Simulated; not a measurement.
# Rb_Al (0) in a 54-atom cell of AlN (F-43m)

Wanted: the geometry of Rb_Al at charge 0 in AlN (F-43m), and the states that it brings. We take a cell of 54 host atoms with 1 Al taken out and 1 Rb put in.

Method: plane-wave PAW DFT, r2SCAN; relaxation and single points of a defect supercell.

## (1) Starting point

The cell holds 54 atoms: 26 Al, 27 N and 1 Rb. Cell: a = 9.269 Å, b = 9.269 Å, c = 9.269 Å, α = 60.0°, β = 60.0°, γ = 60.0°. It derives from AlN (space group F-43m). Nearest the centre at fractional (0.333, 0.667, 0.667): Rb35 at 0.00 Å, N34 at 1.89 Å, N30 at 1.89 Å, N18 at 1.89 Å, N36 at 1.89 Å, Al23 at 3.09 Å, Al31 at 3.09 Å, Al5 at 3.09 Å.

Structure file:

```xyz
54
Lattice="0.0000 6.5542 6.5542 6.5542 0.0000 6.5542 6.5542 6.5542 0.0000" Properties=species:S:1:pos:R:3 pbc="T T T"
Al    0.0000    0.0000    0.0000
N     1.0924    1.0924    1.0924
Al    2.1847    2.1847    0.0000
N     3.2771    3.2771    1.0924
Al    4.3695    4.3695    0.0000
N     5.4618    5.4618    1.0924
Al    2.1847    0.0000    2.1847
N     3.2771    1.0924    3.2771
Al    4.3695    2.1847    2.1847
N     5.4618    3.2771    3.2771
Al    6.5542    4.3695    2.1847
N     7.6466    5.4618    3.2771
Al    4.3695    0.0000    4.3695
N     5.4618    1.0924    5.4618
Al    6.5542    2.1847    4.3695
N     7.6466    3.2771    5.4618
Al    8.7389    4.3695    4.3695
N     9.8313    5.4618    5.4618
Al    0.0000    2.1847    2.1847
N     1.0924    3.2771    3.2771
Al    2.1847    4.3695    2.1847
N     3.2771    5.4618    3.2771
Al    4.3695    6.5542    2.1847
N     5.4618    7.6466    3.2771
Al    2.1847    2.1847    4.3695
N     3.2771    3.2771    5.4618
Al    4.3695    4.3695    4.3695
N     5.4618    5.4618    5.4618
Al    6.5542    6.5542    4.3695
N     7.6466    7.6466    5.4618
Al    4.3695    2.1847    6.5542
N     5.4618    3.2771    7.6466
Al    6.5542    4.3695    6.5542
N     7.6466    5.4618    7.6466
Rb    8.7389    6.5542    6.5542
N     9.8313    7.6466    7.6466
Al    0.0000    4.3695    4.3695
N     1.0924    5.4618    5.4618
Al    2.1847    6.5542    4.3695
N     3.2771    7.6466    5.4618
Al    4.3695    8.7389    4.3695
N     5.4618    9.8313    5.4618
Al    2.1847    4.3695    6.5542
N     3.2771    5.4618    7.6466
Al    4.3695    6.5542    6.5542
N     5.4618    7.6466    7.6466
Al    6.5542    8.7389    6.5542
N     7.6466    9.8313    7.6466
Al    4.3695    4.3695    8.7389
N     5.4618    5.4618    9.8313
Al    6.5542    6.5542    8.7389
N     7.6466    7.6466    9.8313
Al    8.7389    8.7389    8.7389
N     9.8313    9.8313    9.8313
```

The host's dielectric constants go in as inputs: 4.64 for the electrons alone, 8.51 with the ions, computed on the host (DFPT, PBEsol, on the r2SCAN cell), and a cell off the functional's own equilibrium shifts the ionic part.

The cell's shortest repeat is 9.3 Å.

## (2) Relaxation, r2SCAN

Random displacements of about 0.05 Å break the site symmetry at the start, so that the relaxation can reach a distorted minimum if there is one. Forces are taken at one point at (¼, ¼, ¼).

A first try with fixed occupations did not converge (80 cycles in all, 37 s). This run has a Fermi–Dirac width of 0.01 eV.

q0.relax_smeared/input.yaml reads:

```yaml
crystal:
  lattice:
    - [0.0, 6.55418986, 6.55418986]
    - [6.55418986, 0.0, 6.55418986]
    - [6.55418986, 6.55418986, 0.0]
  atoms:
    - { symbol: Al, position: [0.0, 0.0, 0.0] }
    - { symbol: "N", position: [0.08333333, 0.08333333, 0.08333333] }
    - { symbol: Al, position: [0.0, 0.0, 0.33333333] }
    - { symbol: "N", position: [0.08333333, 0.08333333, 0.41666667] }
    - { symbol: Al, position: [0.0, 0.0, 0.66666667] }
    - { symbol: "N", position: [0.08333333, 0.08333333, 0.75] }
    - { symbol: Al, position: [0.0, 0.33333333, 0.0] }
    - { symbol: "N", position: [0.08333333, 0.41666667, 0.08333333] }
    - { symbol: Al, position: [0.0, 0.33333333, 0.33333333] }
    - { symbol: "N", position: [0.08333333, 0.41666667, 0.41666667] }
    - { symbol: Al, position: [0.0, 0.33333333, 0.66666667] }
    - { symbol: "N", position: [0.08333333, 0.41666667, 0.75] }
    - { symbol: Al, position: [0.0, 0.66666667, 0.0] }
    - { symbol: "N", position: [0.08333333, 0.75, 0.08333333] }
    - { symbol: Al, position: [0.0, 0.66666667, 0.33333333] }
    - { symbol: "N", position: [0.08333333, 0.75, 0.41666667] }
    - { symbol: Al, position: [0.0, 0.66666667, 0.66666667] }
    - { symbol: "N", position: [0.08333333, 0.75, 0.75] }
    - { symbol: Al, position: [0.33333333, 0.0, 0.0] }
    - { symbol: "N", position: [0.41666667, 0.08333333, 0.08333333] }
    - { symbol: Al, position: [0.33333333, 0.0, 0.33333333] }
    - { symbol: "N", position: [0.41666667, 0.08333333, 0.41666667] }
    - { symbol: Al, position: [0.33333333, 0.0, 0.66666667] }
    - { symbol: "N", position: [0.41666667, 0.08333333, 0.75] }
    - { symbol: Al, position: [0.33333333, 0.33333333, 0.0] }
    - { symbol: "N", position: [0.41666667, 0.41666667, 0.08333333] }
    - { symbol: Al, position: [0.33333333, 0.33333333, 0.33333333] }
    - { symbol: "N", position: [0.41666667, 0.41666667, 0.41666667] }
    - { symbol: Al, position: [0.33333333, 0.33333333, 0.66666667] }
    - { symbol: "N", position: [0.41666667, 0.41666667, 0.75] }
    - { symbol: Al, position: [0.33333333, 0.66666667, 0.0] }
    - { symbol: "N", position: [0.41666667, 0.75, 0.08333333] }
    - { symbol: Al, position: [0.33333333, 0.66666667, 0.33333333] }
    - { symbol: "N", position: [0.41666667, 0.75, 0.41666667] }
    - { symbol: Rb, position: [0.33333333, 0.66666667, 0.66666667] }
    - { symbol: "N", position: [0.41666667, 0.75, 0.75] }
    - { symbol: Al, position: [0.66666667, 0.0, 0.0] }
    - { symbol: "N", position: [0.75, 0.08333333, 0.08333333] }
    - { symbol: Al, position: [0.66666667, 0.0, 0.33333333] }
    - { symbol: "N", position: [0.75, 0.08333333, 0.41666667] }
    - { symbol: Al, position: [0.66666667, 0.0, 0.66666667] }
    - { symbol: "N", position: [0.75, 0.08333333, 0.75] }
    - { symbol: Al, position: [0.66666667, 0.33333333, 0.0] }
    - { symbol: "N", position: [0.75, 0.41666667, 0.08333333] }
    - { symbol: Al, position: [0.66666667, 0.33333333, 0.33333333] }
    - { symbol: "N", position: [0.75, 0.41666667, 0.41666667] }
    - { symbol: Al, position: [0.66666667, 0.33333333, 0.66666667] }
    - { symbol: "N", position: [0.75, 0.41666667, 0.75] }
    - { symbol: Al, position: [0.66666667, 0.66666667, 0.0] }
    - { symbol: "N", position: [0.75, 0.75, 0.08333333] }
    - { symbol: Al, position: [0.66666667, 0.66666667, 0.33333333] }
    - { symbol: "N", position: [0.75, 0.75, 0.41666667] }
    - { symbol: Al, position: [0.66666667, 0.66666667, 0.66666667] }
    - { symbol: "N", position: [0.75, 0.75, 0.75] }
  host:
    repeats: [3, 3, 3]
    atoms:
      - { symbol: Al, position: [0.0, 0.0, 0.0] }
      - { symbol: "N", position: [0.25, 0.25, 0.25] }
basis:
  ecutwfc: 500
  xc_grid: 2
hamiltonian:
  xc: r2scan
  pseudopotentials: { kind: paw, paw: { folder: soft_1 } }
kpoints:
  mp_grid: { grid: [1, 1, 1], shift: [0.25, 0.25, 0.25] }
scf:
  occupations: { method: fermi_dirac, width: 0.01 }
  max_iter: 80
output:
  forces: true
  charged_corrections:
    epsilon: 4.64
    static_epsilon: 8.51
    defect_position: [0.333333, 0.666667, 0.666667]
relax:
  f_tol: 0.02
  max_steps: 80
  random_displacement: { amplitude: 0.05, seed: 6612 }
checkpoint:
  write: "../q0.relax_smeared.run"
  compress: false
  write_wavefunctions: true
  write_every: 100000
```

The run is started by

```sh
> dft run input.yaml --threads 4 --pin off --max-ram 7536MiB --backend cpu --events-out ev --progress --plain --runs-dir out
```

Numbers of over 12 decimals in the logs are rounded to 6 here.

Log:

```text
[... repeated set-up lines and file paths are left out, and long positions are rounded to six places ...]
Engine: dft, aarch64-unknown-linux-gnu
Pseudopotentials: kind: paw
Pseudopotential: Al, paw, valence charge 3, recommended cutoff 500 eV (meta_gga), soft_1/Al.paw
Pseudopotential: N, paw, valence charge 5, recommended cutoff 500 eV (meta_gga), soft_1/N.paw
Pseudopotential: Rb, paw, valence charge 9, recommended cutoff 500 eV (meta_gga), soft_1/Rb.paw
Functional definition: r2SCAN
  parameter k0 = 0.174
  parameter k1 = 0.065
  parameter a1 = 4.9479
  exchange = r2scan_x(k0 = k0, k1 = k1, a1 = a1)
  correlation = r2scan_c
Crystal: 54 atoms, lattice volume = 563.102 Å³
Basis set: ecut = 500 eV, 14331 PW (Γ), exchange–correlation on 144×144×144 points (8 copies of the dense FFT grid, shifted against one another)
Bands: 165, of which v1, the nominal top of the filled ones, is band 111 counted from 1 (110 counted from 0)
Symmetry: 1 space group operations
k-points: 1
Non-local potential: Al, projectors of the file, l = 0: 2, l = 1: 2, l = 2: 1
Non-local potential: N, projectors of the file, l = 0: 2, l = 1: 2, l = 2: 1
Non-local potential: Rb, projectors of the file, l = 0: 3, l = 1: 2, l = 2: 2
PAW form: soft (Blöchl's): semilocal exchange-correlation on the pseudo side does not see the compensation charge
PAW frozen core: Al, regenerated for the run's functional (the file was generated under x = pbe(κ = 0.804, μ = 0.219515), c = pbe(β = 0.066725))
PAW frozen core: N, regenerated for the run's functional (the file was generated under x = pbe(κ = 0.804, μ = 0.219515), c = pbe(β = 0.066725))
PAW frozen core: Rb, regenerated for the run's functional (the file was generated under x = pbe(κ = 0.804, μ = 0.219515), c = pbe(β = 0.066725))
PAW one-centre angular grid: Al, 302 points (default); XC on 160 Gauss nodes
PAW one-centre angular grid: N, 302 points (default); XC on 160 Gauss nodes
PAW one-centre angular grid: Rb, 302 points (default); XC on 160 Gauss nodes
Initial density: superposition of atomic densities (chi_scale 0.1, normalization cell, long waves kept (reshape's long-wave potential 0.11 eV rms))
Initial wavefunctions: pseudopotential atomic-orbital guess
Functional: x = r2scan, c = r2scan; τ floored in thin density (d = 2e-4 eV/Å³)
SCF iter   1: F=—  HF=-27812.859283 eV  |F-HF|=—  |Δ(HF+E_count)|=         —  Δρ=1.35e-1  dr2=1.32e2  dr2_τ=1.48e1  ethr=3.10e-3  ⟨swp⟩=6.0  Hψ=750  notcnv=0  defer=26
preconditioner: auto → Resta (q_TF=auto, 2.336 Å⁻¹)  ε∞=3.4  [insulator: Δε(μ)=0.161 eV  Ē_g=15.078 eV  σ=0.010 eV  W_gap=1.00  n_scr=112 (ndim 8)  ℏωp=23.2 eV  f_vac=0.000  D(μ)=0.13/eV (n_scr^D=0)  ε∞_Penn≈3.4]
SCF iter   2: F=—  HF=-27781.437288 eV  |F-HF|=—  |Δ(HF+E_count)|=    3.14e1  Δρ=5.52e-2  dr2=1.59e1  dr2_τ=3.19e0  ethr=3.10e-3  ⟨swp⟩=4.0  Hψ=382  notcnv=0  defer=49
SCF iter   3: F=—  HF=-27784.557781 eV  |F-HF|=—  |Δ(HF+E_count)|=    3.12e0  Δρ=4.29e-2  dr2=1.09e1  dr2_τ=1.21e0  ethr=3.10e-3  ⟨swp⟩=2.0  Hψ=305  notcnv=0  defer=49
SCF iter   4: F=—  HF=-27783.296218 eV  |F-HF|=—  |Δ(HF+E_count)|=    1.26e0  Δρ=2.69e-2  dr2=3.74e0  dr2_τ=2.26e-1  ethr=3.10e-3  ⟨swp⟩=2.0  Hψ=305  notcnv=0  defer=49
SCF iter   5: F=—  HF=-27784.088088 eV  |F-HF|=—  |Δ(HF+E_count)|=   7.92e-1  Δρ=3.15e-2  dr2=5.95e0  dr2_τ=5.43e-1  ethr=1.69e-3  ⟨swp⟩=3.0  Hψ=306  notcnv=0  defer=49
SCF iter   6: F=—  HF=-27783.527402 eV  |F-HF|=—  |Δ(HF+E_count)|=   5.61e-1  Δρ=2.63e-2  dr2=4.59e0  dr2_τ=1.66e-1  ethr=1.69e-3  ⟨swp⟩=2.0  Hψ=231  notcnv=0  defer=49
SCF iter   7: F=—  HF=-27783.448288 eV  |F-HF|=—  |Δ(HF+E_count)|=   7.91e-2  Δρ=2.44e-2  dr2=3.67e0  dr2_τ=1.97e-1  ethr=1.69e-3  ⟨swp⟩=2.0  Hψ=119  notcnv=0  defer=49
SCF iter   8: F=—  HF=-27783.305840 eV  |F-HF|=—  |Δ(HF+E_count)|=   1.42e-1  Δρ=1.75e-2  dr2=1.84e0  dr2_τ=8.21e-2  ethr=1.65e-3  ⟨swp⟩=1.0  Hψ=190  notcnv=0  defer=49
SCF iter   9: F=—  HF=-27783.211960 eV  |F-HF|=—  |Δ(HF+E_count)|=   9.39e-2  Δρ=1.27e-2  dr2=8.88e-1  dr2_τ=4.21e-2  ethr=8.27e-4  ⟨swp⟩=2.0  Hψ=117  notcnv=0  defer=49
SCF iter  10: F=—  HF=-27783.216534 eV  |F-HF|=—  |Δ(HF+E_count)|=   4.57e-3  Δρ=1.65e-2  dr2=1.53e0  dr2_τ=7.50e-2  ethr=4.00e-4  ⟨swp⟩=1.0  Hψ=116  notcnv=0  defer=49
SCF iter  11: F=—  HF=-27783.187560 eV  |F-HF|=—  |Δ(HF+E_count)|=   2.90e-2  Δρ=1.34e-2  dr2=9.65e-1  dr2_τ=1.54e-2  ethr=4.00e-4  ⟨swp⟩=1.0  Hψ=116  notcnv=0  defer=49
SCF iter  12: F=—  HF=-27783.176969 eV  |F-HF|=—  |Δ(HF+E_count)|=   1.06e-2  Δρ=9.30e-3  dr2=4.00e-1  dr2_τ=2.98e-2  ethr=4.00e-4  ⟨swp⟩=1.0  Hψ=116  notcnv=0  defer=49
SCF iter  13: F=—  HF=-27783.172791 eV  |F-HF|=—  |Δ(HF+E_count)|=   4.18e-3  Δρ=8.47e-3  dr2=3.45e-1  dr2_τ=8.27e-3  ethr=1.80e-4  ⟨swp⟩=1.0  Hψ=116  notcnv=0  defer=49
SCF iter  14: F=—  HF=-27783.174557 eV  |F-HF|=—  |Δ(HF+E_count)|=   1.77e-3  Δρ=8.07e-3  dr2=3.52e-1  dr2_τ=1.44e-2  ethr=1.56e-4  ⟨swp⟩=1.0  Hψ=116  notcnv=0  defer=49
SCF iter  15: F=—  HF=-27783.169830 eV  |F-HF|=—  |Δ(HF+E_count)|=   4.73e-3  Δρ=6.64e-3  dr2=2.24e-1  dr2_τ=1.19e-2  ethr=1.56e-4  ⟨swp⟩=1.0  Hψ=116  notcnv=0  defer=49
SCF iter  16: F=—  HF=-27783.165389 eV  |F-HF|=—  |Δ(HF+E_count)|=   4.44e-3  Δρ=1.57e-3  dr2=1.17e-2  dr2_τ=2.17e-4  ethr=1.01e-4  ⟨swp⟩=1.0  Hψ=116  notcnv=0  defer=49
[...]
relax step   2: F+E_penalty+E_count = -27788.64993819 eV  Δ(F+E_penalty+E_count) = -5.485e0 eV  max|allowed force component| = 3.935e0 eV/Å  Δτ_max = 0.1949 Å  (15 SCF iters, dr2 threshold 1.00e-4 eV, accepted)
relax step   3: F+E_penalty+E_count = -27791.11610267 eV  Δ(F+E_penalty+E_count) = -2.466e0 eV  max|allowed force component| = 1.495e0 eV/Å  Δτ_max = 0.1950 Å  (10 SCF iters, dr2 threshold 1.00e-4 eV, accepted)
relax step   4: F+E_penalty+E_count = -27791.60831046 eV  Δ(F+E_penalty+E_count) = -4.922e-1 eV  max|allowed force component| = 4.462e-1 eV/Å  Δτ_max = 0.2000 Å  (8 SCF iters, dr2 threshold 1.00e-4 eV, accepted)
relax step   5: F+E_penalty+E_count = -27791.76856878 eV  Δ(F+E_penalty+E_count) = -1.603e-1 eV  max|allowed force component| = 6.414e-1 eV/Å  Δτ_max = 0.1233 Å  (7 SCF iters, dr2 threshold 1.77e-5 eV, accepted)
relax step   6: F+E_penalty+E_count = -27791.82393904 eV  Δ(F+E_penalty+E_count) = -5.537e-2 eV  max|allowed force component| = 6.176e-1 eV/Å  Δτ_max = 0.1329 Å  (6 SCF iters, dr2 threshold 3.67e-5 eV, accepted)
relax step   7: F+E_penalty+E_count = -27791.85840308 eV  Δ(F+E_penalty+E_count) = -3.446e-2 eV  max|allowed force component| = 1.934e-1 eV/Å  Δτ_max = 0.0720 Å  (5 SCF iters, dr2 threshold 1.00e-4 eV, accepted)
relax step   8: F+E_penalty+E_count = -27791.86605085 eV  Δ(F+E_penalty+E_count) = -7.648e-3 eV  max|allowed force component| = 1.047e-1 eV/Å  Δτ_max = 0.0388 Å  (7 SCF iters, dr2 threshold 3.67e-6 eV, accepted)
relax step   9: F+E_penalty+E_count = -27791.86553515 eV  Δ(F+E_penalty+E_count) = +5.157e-4 eV  max|allowed force component| = 9.521e-2 eV/Å  Δτ_max = 0.0226 Å  (6 SCF iters, dr2 threshold 1.07e-6 eV, rejected (line search))
[...]
relax step  10: F+E_penalty+E_count = -27791.86828457 eV  Δ(F+E_penalty+E_count) = -2.234e-3 eV  max|allowed force component| = 1.631e-2 eV/Å  Δτ_max = 0.0112 Å  (7 SCF iters, accepted)
NSCF: frozen V_eff on 1 k-points
the band table was solved once a step of the walk had ended and its energy, with any forces and stress, was formed, with the checks that follow a solve (861 applications of the Hamiltonian). They found nothing against the state; [...]
iter 1 solved again at ethr=1.09e-11 eV; its pass at ethr=3.10e-3 eV (dr2=2.41e-8 eV) is discarded
SCF iter   1: F=—  HF=-27791.868285 eV  |F-HF|=—  |Δ(HF+E_count)|=         —  Δρ=2.33e-6  dr2=2.42e-8  dr2_τ=4.33e-9  ethr=1.09e-11  ⟨swp⟩=1.0  Hψ=459  notcnv=0
SCF iter   2: F=-27791.868285 eV  HF=-27791.868285 eV  |F-HF|=2.16e-9  |Δ(HF+E_count)|=   2.39e-9  Δρ=1.12e-6  dr2=5.07e-9  dr2_τ=7.36e-10  ethr=1.09e-11  ⟨swp⟩=3.0  Hψ=388  notcnv=0
SCF 11 converged in 2 iterations: F = -27791.868285 eV  dr2 = 5.07e-9
NSCF: frozen V_eff on 1 k-points
the band table was solved once a step of the walk had ended and its energy, with any forces and stress, was formed, with the checks that follow a solve (636 applications of the Hamiltonian). They found nothing against the state; [...]
SCF converged after 2 iterations
Free energy (F): -27791.868285 eV
Harris-Foulkes:  -27791.868285 eV  (|F-HF|=2.16e-9)
Internal energy: -27791.868285 eV  (E = F + TS)
E sigma→0 (E₀):  -27791.868285 eV
Fermi energy:    8.525189 eV
--- Per-component energies (eV) ---
  E_band       = 316.322513
  E_kinetic    = 4440.638949
  E_local      = -6046.828483  (includes V_loc(G=0)·N_el)
  E_nonlocal   = 1362.067663
  E_hartree    = 2194.303588
  E_xc         = -2687.084688
  E_vxc        = -3298.446067  (∫ρ·V_xc dr)
  E_paw        = -18501.652186  (= ΣΔE_a)
  E_vpaw       = -705.527548  (= ΣTr[D̂ρ^β])
  E_aug_tail   = -0.000081  (compensation charges beyond the density's cutoff)
  E_vtau       = 175.810930  (kinetic-family band-sum trace: ∫τ·v_τ [+ j·A + Jᵃ·Aᵃ] dr)
  E_ewald      = -8550.805058
  E_core_change = -2.507988  (= ΣΔE_core)
  E_smearing   = -0.000000  (= −TS)
  E_closure    = 0.000000  (closes the sum)
  Σ components = -27791.868285   (vs F -27791.868285, Δ=0.00e0)
--- Forces (eV/Å), atoms counted from 1 ---
  atom   1  Al     0.00095231     0.00105441     0.00161424
  atom   2  N      0.00271489    -0.00062857    -0.00263953
  [... 2 atoms left out ...]
  atom   5  Al    -0.00019785    -0.00106872     0.00399266
  [... 7 atoms left out ...]
  atom  13  Al    -0.00189712     0.00019100    -0.00217102
  [... 4 atoms left out ...]
  atom  18  N      0.00316168    -0.00044435    -0.00039105
  [... 4 atoms left out ...]
  atom  23  Al    -0.00135598     0.00507566     0.00231524
  [... 6 atoms left out ...]
  atom  30  N     -0.00342541     0.00218597     0.01205222
  atom  31  Al    -0.00290705     0.00175873     0.00497596
  [... 2 atoms left out ...]
  atom  34  N      0.00187867     0.00684230     0.00779746
  atom  35  Rb    -0.00793344    -0.00700436    -0.01624581
  atom  36  N     -0.01036095    -0.00417457    -0.00331148
  [... 16 atoms left out ...]
  atom  53  Al     0.00673868     0.00418696     0.00273255
  [... 1 atom left out ...]
  max |Σ_I F_I| component: 6.61e-3 eV/Å
--- Band table (eV) ---
  k-point 0: bands = ["-18.6972", "-8.7466", "-8.3223", "-8.0760", [... 157 left out ...] "18.3955", "18.5331", "18.5630", "18.7828"]
--- Relaxed structure (10 steps of the walk, 9 accepted, 0 SCFs on fresh bases) ---
  F+E_penalty+E_count = -27791.86828457 eV   max|allowed force component| = 1.631e-2 eV/Å
  atoms:
    - { symbol: Al, position: [-0.001116, 0.000590, 0.000522] }
    - { symbol: N, position: [0.083226, 0.084508, 0.084354] }
    [... 2 atoms left out ...]
    - { symbol: Al, position: [0.001436, -0.005368, 0.670392] }
    [... 7 atoms left out ...]
    - { symbol: Al, position: [0.001418, 0.670546, -0.005423] }
    [... 4 atoms left out ...]
    - { symbol: N, position: [0.058832, 0.757889, 0.757826] }
    [... 4 atoms left out ...]
    - { symbol: Al, position: [0.332377, -0.005137, 0.670378] }
    [... 6 atoms left out ...]
    - { symbol: N, position: [0.430141, 0.346985, 0.791258] }
    - { symbol: Al, position: [0.332360, 0.670505, -0.005152] }
    [... 2 atoms left out ...]
    - { symbol: N, position: [0.430313, 0.791124, 0.346784] }
    - { symbol: Rb, position: [0.377508, 0.622816, 0.622662] }
    - { symbol: N, position: [0.426177, 0.758646, 0.758624] }
    [... 16 atoms left out ...]
    - { symbol: Al, position: [0.664110, 0.669288, 0.669229] }
    [... 1 atom left out ...]
```

Run time: 84 s. Hardware: 4 threads of Arm Neoverse V2, shared host; peak memory 1.2 GiB; 5.4 min of CPU time.

Relaxation path:

| step | energy less that of the first step (eV) | largest force component (eV/Å) |
| --- | --- | --- |
| 1 | 0.0000 | 6.8739 |
| 2 | -5.4848 | 3.9352 |
| 3 | -7.9510 | 1.4946 |
| 4 | -8.4432 | 0.4462 |
| 5 | -8.6034 | 0.6414 |
| 6 | -8.6588 | 0.6176 |
| 7 | -8.6933 | 0.1934 |
| 8 | -8.7009 | 0.1047 |
| 9 | -8.7004 | 0.0952 |
| 10 | -8.7032 | 0.0163 |

Relaxation step 9 was tried and not accepted.

The atoms that moved most (Å, from the sites as typed, ahead of the random displacement, the mean shift of all atoms taken out):

| atom | dx | dy | dz | length |
| --- | --- | --- | --- | --- |
| Rb35 | -0.577 | 0.003 | 0.004 | 0.577 |
| N34 | -0.190 | -0.366 | 0.361 | 0.548 |
| N30 | -0.187 | 0.361 | -0.367 | 0.548 |
| N36 | 0.112 | 0.121 | 0.121 | 0.204 |
| N18 | 0.102 | -0.107 | -0.107 | 0.183 |
| Al25 | 0.121 | 0.078 | -0.080 | 0.165 |
| Al21 | 0.119 | -0.080 | 0.077 | 0.163 |
| Al33 | -0.049 | -0.122 | 0.019 | 0.133 |

The largest force component ends at 0.0163 eV/Å, within the tolerance of 0.02 eV/Å. The energy fell by 8.70 eV, counted from the randomly displaced start.

Neighbours of Rb35 at the end:

| atom | distance (Å) |
| --- | --- |
| N34 | 2.176 |
| N30 | 2.176 |
| N18 | 2.456 |
| N36 | 2.470 |
| Al47 | 2.835 |
| Al51 | 2.835 |
| Al33 | 2.843 |
| Al29 | 2.843 |

(Part 1 of 2 ends here.)

[Logs are printed without paths, hosts, clocks, repeated set-up lines and the standing remarks that a program may print on its own settings, such as how far it seeks lower states.]

[Hosts, paths, dates, database ids (printed as entryN), source tags and the programs' standing remarks are cut or masked in the printed files.]

[A defect's name tells the site on which it was built; relaxed atoms can leave that site.]

[For some hosts the program warned that the k-mesh of the response run may be too coarse for force constants and the static dielectric constant; such warnings are not shown here.]
